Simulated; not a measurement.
## NiSe (Sederholmite, P6_3/mmc): heat capacity C_V against temperature, fitted and tested on a withheld row

System: NiSe (Sederholmite, P6_3/mmc), 2 Ni and 2 Se in the cell. Cell as run: a = 3.651, b = 3.651, c = 5.098 Å, angles 90.0, 90.0, 120.0°, 4 atoms. From the study “NiSe (Sederholmite, P6_3/mmc): from the cell to its phonons”.

Method: DFT PBEsol, scalar-relativistic, plane waves, PAW; PAW set soft_1. Settings shared by all rows: cutoff 420 eV, 15×15×8 k-mesh, 3×3×2 q-mesh, Methfessel-Paxton occupations, smearing width 0.2 eV, PAW set soft 1. This run has no spin polarisation, although Ni can carry a moment. The program's warnings: phonon interpolation lacks quadrupole term. The phonon runs are without spin polarisation, although Ni often carries a moment. A phonon run warned that its eigensolver left some bands unconverged in a pass. These are harmonic frequencies at zero temperature: anharmonic shifts, linewidths and thermal expansion are left out.

Harmonic thermodynamic functions per atom, from the density of states. Interpolated from a 3×3×2 q mesh.

Computed values, one withheld:

```
temperature (K)  heat capacity C_V (J/mol-atom/K)
              0                              0.00
             50                              8.19
            100                             17.42
            200                             22.62
            300                                 ?
            400                             24.33
            500                             24.54
            600                             24.66
            700                             24.74
            800                             24.79
            900                             24.82
           1000                             24.84
```

Q: What heat capacity C_V should the row at temperature = 300 K hold? Fit a suitable law to the other rows.

**Law.** At high temperature the harmonic heat capacity approaches 3R as C_V = 3R (1 − Θ²/20T² + b/T⁴), a parabola in 1/T², with Θ the second-moment Debye temperature. Only rows above 0.85 × 3R are used. In symbols, C_V = c0 + c1 w + c2 w², w = 10⁴/T², with heat capacity C_V in J/mol-atom/K.

**Fit.** Least squares on 8 rows gives c0 = 24.9419, c1 = -10.0457 and c2 = 3.0341.

```
temperature (K)         w  computed     fit  computed − fit
            200      0.25     22.62  22.620           0.000
            400    0.0625     24.33  24.326           0.004
            500      0.04     24.54  24.545          -0.005
            600  0.027778     24.66  24.665          -0.005
            700  0.020408     24.74  24.738           0.002
            800  0.015625     24.79  24.786           0.004
            900  0.012346     24.82  24.818           0.002
           1000      0.01     24.84  24.842          -0.002
```

The intercept, 24.94, stands against 3R = 24.94 J/(mol K). From the linear term, Θ = √(−20 × 10⁴ c1 / c0) = 284 K.

**Prediction.** At temperature = 300 K, w = 0.11111, so the law predicts 23.863 J/mol-atom/K. The computed value is 23.86 J/mol-atom/K, within one unit of its last digit of the prediction. The row lies between fitted rows, so this is an interpolation. The miss is of the size of the rounding of the printed values.

Measured cost: 11 s on 1 × NVIDIA GB200 (shared by up to 2 runs) with 16 threads of Arm Neoverse V2, shared host (DFPT phonons, PBEsol, NiSe, 4 atoms, k-mesh 15×15×8, cutoff 420 eV, q-mesh 3×3×2).

[Logs are printed without paths, hosts, clocks, repeated set-up lines and the standing remarks that a program may print on its own settings, such as how far it seeks lower states.]

[Hosts, paths, dates, database ids (printed as entryN), source tags and the programs' standing remarks are cut or masked in the printed files.]
